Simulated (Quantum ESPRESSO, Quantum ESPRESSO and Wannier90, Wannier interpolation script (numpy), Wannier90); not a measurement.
**SiRu: intrinsic spin Hall effect**

Wanted: a Wannier model of SiRu with spin–orbit coupling and its spin Hall conductivity.

Calculated with Quantum ESPRESSO and Wannier90; PBE, plane waves, spinors with spin–orbit coupling; Wannier interpolation.

### 1. The structure

The structure is cubic, space group Pm-3m (No. 221). The conventional cell has a = 2.916 Å, b = 2.916 Å, c = 2.916 Å, α = 90.00°, β = 90.00°, γ = 90.00°. Nearest to Si lie 8 Ru at 2.53 Å. Nearest to Ru lie 8 Si at 2.53 Å. Farther neighbours are not listed.

As a file:

```cif
data_structure
_symmetry_space_group_name_H-M 'P 1'
_symmetry_Int_Tables_number 1
_cell_length_a 2.9161
_cell_length_b 2.9161
_cell_length_c 2.9161
_cell_angle_alpha 90.000
_cell_angle_beta 90.000
_cell_angle_gamma 90.000
_cell_volume 24.80
loop_
_atom_site_label
_atom_site_type_symbol
_atom_site_fract_x
_atom_site_fract_y
_atom_site_fract_z
_atom_site_occupancy
Si1 Si 0.50000 0.50000 0.50000 1
Ru2 Ru 0.00000 0.00000 0.00000 1
```

The cell is taken from the Materials Project. The cell comes from a database of computed structures and need not be a phase that has been made.

### 2. SCF on spinors

Without spin–orbit coupling the spin Hall conductivity of a non-magnetic crystal vanishes, so the run uses two-component states. It also sets the energy scale for the windows of the Wannier step.

scf.in reads:

```
&control
  calculation = 'scf', prefix = 'w', outdir = './tmp', pseudo_dir = './pseudo'
/
&system
  ibrav = 0, nat = 2, ntyp = 2
  ecutwfc = 71
  occupations = 'smearing', smearing = 'fd', degauss = 0.003675
  nbnd = 37
  noncolin = .true., lspinorb = .true.
/
&electrons
  conv_thr = 1e-09, mixing_beta = 0.4, mixing_mode = 'plain', electron_maxstep = 100
/
CELL_PARAMETERS angstrom
 2.91612407 0.00000000 0.00000000
 0.00000000 2.91612407 0.00000000
 0.00000000 0.00000000 2.91612407
ATOMIC_SPECIES
 Si 1.0 Si.upf
 Ru 1.0 Ru.upf
ATOMIC_POSITIONS crystal
 Si 0.50000000 0.50000000 0.50000000
 Ru 0.00000000 0.00000000 0.00000000
K_POINTS automatic
 7 7 7 0 0 0
```

Launch:

```console
> OMP_NUM_THREADS=1 mpirun -n 4 pw.x -nk 4 -in scf.in > scf.out
```

What it wrote:

```text
[excerpt: banner, timings and solver notes left out]
Program PWSCF v.7.5 starts
     bravais-lattice index     =            0
     lattice parameter (alat)  =       5.5107  a.u.
     unit-cell volume          =     167.3457 (a.u.)^3
     number of atoms/cell      =            2
     number of atomic types    =            2
     number of electrons       =        20.00
     number of Kohn-Sham states=           37
     kinetic-energy cutoff     =      71.0000  Ry
     charge density cutoff     =     284.0000  Ry
     scf convergence threshold =      1.0E-09
     mixing beta               =       0.4000
     number of iterations used =            8  plain     mixing
     Exchange-correlation= PBE
                           (   1   4   3   4   0   0   0)
     Non magnetic calculation with spin-orbit
     celldm(1)=   5.510676  celldm(2)=   0.000000  celldm(3)=   0.000000
     celldm(4)=   0.000000  celldm(5)=   0.000000  celldm(6)=   0.000000
     crystal axes: (cart. coord. in units of alat)
               a(1) = (   1.000000   0.000000   0.000000 )
               a(2) = (   0.000000   1.000000   0.000000 )
               a(3) = (   0.000000   0.000000   1.000000 )
     reciprocal axes: (cart. coord. in units 2 pi/alat)
               b(1) = (  1.000000  0.000000  0.000000 )
               b(2) = (  0.000000  1.000000  0.000000 )
               b(3) = (  0.000000  0.000000  1.000000 )
     PseudoPot. # 1 for Si read from file:
     ./pseudo/Si.upf
     Pseudo is Norm-conserving + core correction, Zval =  4.0
     Generated using ONCVPSP code by D. R. Hamann
     PseudoPot. # 2 for Ru read from file:
     ./pseudo/Ru.upf
     Pseudo is Norm-conserving + core correction, Zval = 16.0
     Generated using ONCVPSP code by D. R. Hamann
     atomic species   valence    mass     pseudopotential
     Si                4.00     1.00000     Si( 1.00)
     Ru               16.00     1.00000     Ru( 1.00)
     48 Sym. Ops., with inversion, found
   Cartesian axes
     site n.     atom                  positions (alat units)
         1        Si     tau(   1) = (   0.5000000   0.5000000   0.5000000  )
         2        Ru     tau(   2) = (   0.0000000   0.0000000   0.0000000  )
     number of k points=    20  Fermi-Dirac smearing, width (Ry)=  0.0037
                       cart. coord. in units 2pi/alat
        k(    1) = (   0.0000000   0.0000000   0.0000000), wk =   0.0029155
        k(    2) = (   0.0000000   0.0000000   0.1428571), wk =   0.0174927
[... cut ...]
    10.1176  10.1176  14.2284  14.2284  14.2837  14.2837  16.8463  16.8463
    17.3782  17.3782  17.4993  17.4993  21.9070  21.9070  23.2831  23.2831
    23.3785  23.3785  28.0252  28.0252  29.8244  29.8244  30.0097  30.0097
    35.2101  35.2101  35.2430  35.2430  39.6854
          k = 0.2857 0.2857 0.4286 (  1688 PWs)   bands (ev):
   -53.1264 -53.1264 -25.5854 -25.5854 -22.2656 -22.2656 -22.1930 -22.1930
    10.8324  10.8324  13.5916  13.5916  13.8029  13.8029  17.3357  17.3357
    17.5511  17.5511  18.8789  18.8789  20.8685  20.8685  21.7096  21.7096
    25.2134  25.2134  27.4500  27.4500  27.5745  27.5745  30.1786  30.1786
    35.5883  35.5883  37.5044  37.5045  38.5183
          k = 0.2857 0.4286 0.4286 (  1695 PWs)   bands (ev):
   -53.1191 -53.1191 -25.6042 -25.6042 -22.2893 -22.2893 -22.2169 -22.2169
    11.2686  11.2686  13.3400  13.3400  13.4572  13.4572  17.5302  17.5302
    19.2801  19.2801  19.4079  19.4079  19.6251  19.6251  21.5689  21.5689
    24.4735  24.4735  26.2057  26.2057  28.5148  28.5148  28.8963  28.8963
    35.5368  35.5368  37.4487  37.4487  40.3770
          k = 0.4286 0.4286 0.4286 (  1688 PWs)   bands (ev):
   -53.1117 -53.1117 -25.6218 -25.6218 -22.2770 -22.2770 -22.2758 -22.2758
    12.0983  12.0983  12.8071  12.8071  12.8484  12.8484  17.5394  17.5394
    19.6049  19.6049  19.7286  19.7286  20.8555  20.8555  23.0181  23.0181
    23.1765  23.1765  26.6280  26.6280  26.6436  26.6436  27.1540  27.1540
    32.8816  32.8816  41.1686  41.1728  41.1751
     the Fermi energy is    19.6176 ev
!    total energy              =    -210.70299415 Ry
     estimated scf accuracy    <          8.7E-10 Ry
     smearing contrib. (-TS)   =      -0.00057197 Ry
     internal energy E=F+TS    =    -210.70242218 Ry
     The total energy is F=E-TS. E is the sum of the following terms:
     one-electron contribution =     -55.89395100 Ry
     hartree contribution      =      41.41175298 Ry
     xc contribution           =     -37.54772294 Ry
     ewald contribution        =    -158.67250122 Ry
     convergence has been achieved in   9 iterations
     XML data file, charge density, pseudopotentials, collected wavefunctions
     Called by init_run:
     Called by electrons:
     Called by c_bands:
     Called by *egterg:
     Called by h_psi:
                                        0.00s GPU  (     169 calls)
     General routines
     Parallel routines
=------------------------------------------------------------------------------=
   JOB DONE.
=------------------------------------------------------------------------------=
=------------------------------------------------------------------------------=
   JOB DONE.
=------------------------------------------------------------------------------=
```

It took 7.1 s on 4 MPI ranks of Arm Neoverse V2, shared host; 28 s of CPU time.

Read from the output:

```
Fermi energy : 19.62 eV
```

The run, held to time reversal, converged; its Fermi energy lies at 19.62 eV on this program's zero.

### 3. Reference path

A path that lies mostly off the mesh serves as the test of the interpolation.

bands.in reads:

```
&control
  calculation = 'bands', prefix = 'w', outdir = './tmp', pseudo_dir = './pseudo', verbosity = 'low'
/
&system
  ibrav = 0, nat = 2, ntyp = 2
  ecutwfc = 71
  occupations = 'smearing', smearing = 'fd', degauss = 0.003675
  nbnd = 37
  noncolin = .true., lspinorb = .true.
/
&electrons
  conv_thr = 1e-09, mixing_beta = 0.4, mixing_mode = 'plain', electron_maxstep = 100, diago_full_acc = .true.
/
CELL_PARAMETERS angstrom
 2.91612407 0.00000000 0.00000000
 0.00000000 2.91612407 0.00000000
 0.00000000 0.00000000 2.91612407
ATOMIC_SPECIES
 Si 1.0 Si.upf
 Ru 1.0 Ru.upf
ATOMIC_POSITIONS crystal
 Si 0.50000000 0.50000000 0.50000000
 Ru 0.00000000 0.00000000 0.00000000
K_POINTS crystal_b
6
 0.00000000 0.00000000 0.00000000 10
 0.00000000 0.50000000 0.00000000 10
 0.50000000 0.50000000 0.00000000 10
 0.00000000 0.00000000 0.00000000 10
 0.50000000 0.50000000 0.50000000 10
 0.00000000 0.50000000 0.00000000 10
```

Launch:

```console
> OMP_NUM_THREADS=1 mpirun -n 4 pw.x -nk 4 -in bands.in > bands.out
```

What it wrote:

```text
[excerpt: banner, timings and solver notes left out]
[banner, memory and clock lines left out]
     bravais-lattice index     =            0
     lattice parameter (alat)  =       5.5107  a.u.
     unit-cell volume          =     167.3457 (a.u.)^3
     number of atoms/cell      =            2
     number of atomic types    =            2
     number of electrons       =        20.00
     number of Kohn-Sham states=           37
     kinetic-energy cutoff     =      71.0000  Ry
     charge density cutoff     =     284.0000  Ry
     Exchange-correlation= PBE
[...]
30.9203  30.9203  35.2888  35.2888  36.1878
          k = 0.0000 0.5000 0.0000 (  1686 PWs)   bands (ev):
   -53.1522 -53.1522 -25.5239 -25.5239 -22.2503 -22.2503 -22.0323 -22.0323
    10.3106  10.3106  11.4224  11.4224  15.5586  15.5586  16.3343  16.3343
    16.4480  16.4480  19.1667  19.1667  20.9138  20.9138  25.2138  25.2138
    28.6001  28.6001  28.7107  28.7107  29.0727  29.0727  29.3030  29.3030
    30.3540  30.3540  34.6542  34.6542  36.1797
     XML data file, pseudopotentials, collected wavefunctions
                                        0.00s GPU  (     485 calls)
                                        0.00s GPU  (     485 calls)
```

It took 15 s on 4 MPI ranks.

### 4. States on the Wannier mesh

This interface needs every point of a uniform mesh, without symmetry, and many empty states for the outer window.

nscf.in reads:

```
&control
  calculation = 'nscf', prefix = 'w', outdir = './tmp', pseudo_dir = './pseudo', verbosity = 'low'
/
&system
  ibrav = 0, nat = 2, ntyp = 2
  ecutwfc = 71
  occupations = 'smearing', smearing = 'fd', degauss = 0.003675
  nbnd = 62
  noncolin = .true., lspinorb = .true.
  nosym = .true., noinv = .true.
/
&electrons
  conv_thr = 1e-09, mixing_beta = 0.4, mixing_mode = 'plain', electron_maxstep = 100, diago_full_acc = .true.
/
CELL_PARAMETERS angstrom
 2.91612407 0.00000000 0.00000000
 0.00000000 2.91612407 0.00000000
 0.00000000 0.00000000 2.91612407
ATOMIC_SPECIES
 Si 1.0 Si.upf
 Ru 1.0 Ru.upf
ATOMIC_POSITIONS crystal
 Si 0.50000000 0.50000000 0.50000000
 Ru 0.00000000 0.00000000 0.00000000
K_POINTS crystal
125
 0.0000000000 0.0000000000 0.0000000000 0.00800000
 0.0000000000 0.0000000000 0.2000000000 0.00800000
 0.0000000000 0.0000000000 0.4000000000 0.00800000
 ... (the rest of the uniform mesh)
```

Launch:

```console
> OMP_NUM_THREADS=1 mpirun -n 4 pw.x -nk 4 -in nscf.in > nscf.out
```

What it wrote:

```text
[excerpt: banner, timings and solver notes left out]
[banner, memory and clock lines left out]
     bravais-lattice index     =            0
     lattice parameter (alat)  =       5.5107  a.u.
     unit-cell volume          =     167.3457 (a.u.)^3
     number of atoms/cell      =            2
     number of atomic types    =            2
     number of electrons       =        20.00
     number of Kohn-Sham states=           62
     kinetic-energy cutoff     =      71.0000  Ry
     charge density cutoff     =     284.0000  Ry
[...]
Dense  grid:    13517 G-vectors     FFT dimensions: (  30,  30,  30)
     The potential is recalculated from file :
     ./tmp/w.save/charge-density
     Starting wfcs are   28 randomized atomic wfcs +   34 random wfcs
     Band Structure Calculation
     End of band structure calculation
     Number of k-points >= 100: set verbosity='high' to print the bands.
     the Fermi energy is    19.5593 ev
     (compare with:    19.6176 eV, computed in scf)
     XML data file, pseudopotentials, collected wavefunctions
                                        0.00s GPU  (    1173 calls)
                                        0.00s GPU  (    1173 calls)
```

The job ended after 75 s (4 MPI ranks).

### 5. Overlaps, projections and spin matrices

Overlaps between neighbouring points give spreads and the position operator; the spin matrices serve the spin current.

pw2wan.in reads:

```
&inputpp
  outdir = './tmp', prefix = 'w', seedname = 'w'
  write_mmn = .true., write_amn = .true., write_spn = .true., spn_formatted = .true.
/
```

Launch:

```console
> OMP_NUM_THREADS=1 mpirun -n 4 pw2wannier90.x -in pw2wan.in > pw2wannier90.out
```

What it wrote:

```text
[excerpt: banner, timings and solver notes left out]
[banner, memory and clock lines left out]
     Reading nscf_save data
     ./tmp/w.save/
     IMPORTANT: XC functional enforced from input :
     Exchange-correlation= PBE
                           (   1   4   3   4   0   0   0)
     Any further DFT definition will be discarded
     Please, verify this is what you really want
     Reading collected, re-writing distributed wavefunctions
      Spin CASE ( non-collinear )
  Wannier mode is: standalone
  -----------------
  *** Reading nnkp
  -----------------
[...]
0.500000    0.500000    0.500000  1  1  1    1.000000
[... cut ...]
  *** Compute  A projections
  Number of local k points =      125
  AMN calculated
  ---------------
  *** Compute  M
  ---------------
  Number of local k points =      125
  MMN calculated
  ------------------
  *** Compute  Spin
  ------------------
  Number of local k points =      125
  SPIN calculated
  *** Orbital terms are not computed
  *** SHC terms are not computed
  ----------------
  *** Write bands
  ----------------
  *** Plot info is not printed
  *** Parity info is not printed
  ------------
  *** Stop pp
  ------------
     Internal routines:
     Internal routines:
```

Elapsed: 19 s, on 4 MPI ranks; 74 s of CPU time.

### 6. Wannier90

The subspace is chosen for smoothness across the zone with the frozen states kept; with no localisation steps the functions are the projections of the trial orbitals on that subspace.

w.win reads:

```
num_wann = 26
num_bands = 54
exclude_bands = 1-8
dis_win_max = 55.92
dis_froz_max = 22.62
dis_num_iter = 40
dis_conv_tol = 1e-7
dis_mix_ratio = 0.8
num_iter = 0
conv_tol = 1e-6
conv_window = 4
num_print_cycles = 50
guiding_centres = true
spinors = true
spn_formatted = true
write_u_matrices = true
begin projections
f=0.500000,0.500000,0.500000:s;p
f=0.000000,0.000000,0.000000:s;p;d
end projections
begin unit_cell_cart
ang
 2.91612407 0.00000000 0.00000000
 0.00000000 2.91612407 0.00000000
 0.00000000 0.00000000 2.91612407
end unit_cell_cart
begin atoms_frac
Si 0.50000000 0.50000000 0.50000000
Ru 0.00000000 0.00000000 0.00000000
end atoms_frac
mp_grid = 5 5 5
begin kpoints
 0.0000000000 0.0000000000 0.0000000000
 0.0000000000 0.0000000000 0.2000000000
 0.0000000000 0.0000000000 0.4000000000
 ... (the rest of the uniform mesh)
end kpoints
```

Launch:

```console
> OMP_NUM_THREADS=1 mpirun -n 4 wannier90.x w > wannier90.out
```

What it wrote:

```text
[excerpt: banners, tables of k-points and intermediate centres left out]
                                    SYSTEM
                                    ------
                              Lattice Vectors (Ang)
                    a_1     2.916124   0.000000   0.000000
                    a_2     0.000000   2.916124   0.000000
                    a_3     0.000000   0.000000   2.916124
                   Unit Cell Volume:      24.79808  (Ang^3)
                        Reciprocal-Space Vectors (Ang^-1)
                    b_1     2.154636   0.000000   0.000000
                    b_2     0.000000   2.154636   0.000000
                    b_3     0.000000   0.000000   2.154636
 *----------------------------------------------------------------------------*
 |   Site       Fractional Coordinate          Cartesian Coordinate (Ang)     |
 +----------------------------------------------------------------------------+
 | si   1   0.50000   0.50000   0.50000   |    1.45806   1.45806   1.45806    |
 | ru   1   0.00000   0.00000   0.00000   |    0.00000   0.00000   0.00000    |
 *----------------------------------------------------------------------------*
                                ------------
                                K-POINT GRID
[... cut ...]
  WF centre and spread    8  (  1.458062,  1.458062,  1.458062 )     1.27624473
  WF centre and spread    9  (  0.000000, -0.000000, -0.000000 )     2.09843071
  WF centre and spread   10  ( -0.000000, -0.000000, -0.000000 )     2.09843071
  WF centre and spread   11  (  0.000000,  0.000000,  0.000000 )     2.24548375
  WF centre and spread   12  (  0.000000, -0.000000,  0.000000 )     2.24548375
  WF centre and spread   13  ( -0.000000, -0.000000,  0.000000 )     2.24548991
  WF centre and spread   14  (  0.000000,  0.000000, -0.000000 )     2.24548991
  WF centre and spread   15  ( -0.000000,  0.000000, -0.000000 )     2.24548991
  WF centre and spread   16  ( -0.000000,  0.000000, -0.000000 )     2.24548991
  WF centre and spread   17  ( -0.000000, -0.000000,  0.000000 )     0.88355294
  WF centre and spread   18  (  0.000000,  0.000000,  0.000000 )     0.88355294
  WF centre and spread   19  ( -0.000000,  0.000000,  0.000000 )     0.94527123
  WF centre and spread   20  (  0.000000,  0.000000, -0.000000 )     0.94527123
  WF centre and spread   21  ( -0.000000,  0.000000,  0.000000 )     0.94527123
  WF centre and spread   22  ( -0.000000,  0.000000,  0.000000 )     0.94527123
  WF centre and spread   23  ( -0.000000,  0.000000, -0.000000 )     0.88355298
  WF centre and spread   24  (  0.000000,  0.000000,  0.000000 )     0.88355298
  WF centre and spread   25  (  0.000000,  0.000000,  0.000000 )     0.94527128
  WF centre and spread   26  (  0.000000,  0.000000, -0.000000 )     0.94527128
  Sum of centres and spreads ( 11.664496, 11.664496, 11.664496 )    37.01237331
         Spreads (Ang^2)       Omega I      =    21.798024147
        ================       Omega D      =     0.000101670
                               Omega OD     =    15.214247496
    Final Spread (Ang^2)       Omega Total  =    37.012373313
 Writing checkpoint file w.chk... done
 *---------------------------------------------------------------------------*
 |                               PLOTTING                                    |
 *---------------------------------------------------------------------------*
 *===========================================================================*
 *===========================================================================*
 All done: wannier90 exiting
```

Wannier90's subspace iteration was stopped at its cap, which is common practice; the check of the interpolation is the first test of the model.

Read from the output:

```
gauge-invariant spread : 21.80 Å²
diagonal spread        : 1.02e-4 Å²
off-diagonal spread    : 15.21 Å²
total spread           : 37.01 Å²
```

(Continued in part 2 of 2.)

[Logs and program files are shortened in this print: banners, set-up blocks, solver, clock and traceback lines can be left out without a mark of their own.]

[Logs are printed without paths, hosts, clocks, repeated set-up lines and the standing remarks that a program may print on its own settings, such as how far it seeks lower states.]

[Hosts, paths, dates, database ids (printed as entryN), source tags and the programs' standing remarks are cut or masked in the printed files.]

[Where a cell is said to come from a database of computed structures, the database is the Materials Project.]

[Lattice constants of own cells that a recipe calls measured were typed without a cited source.]
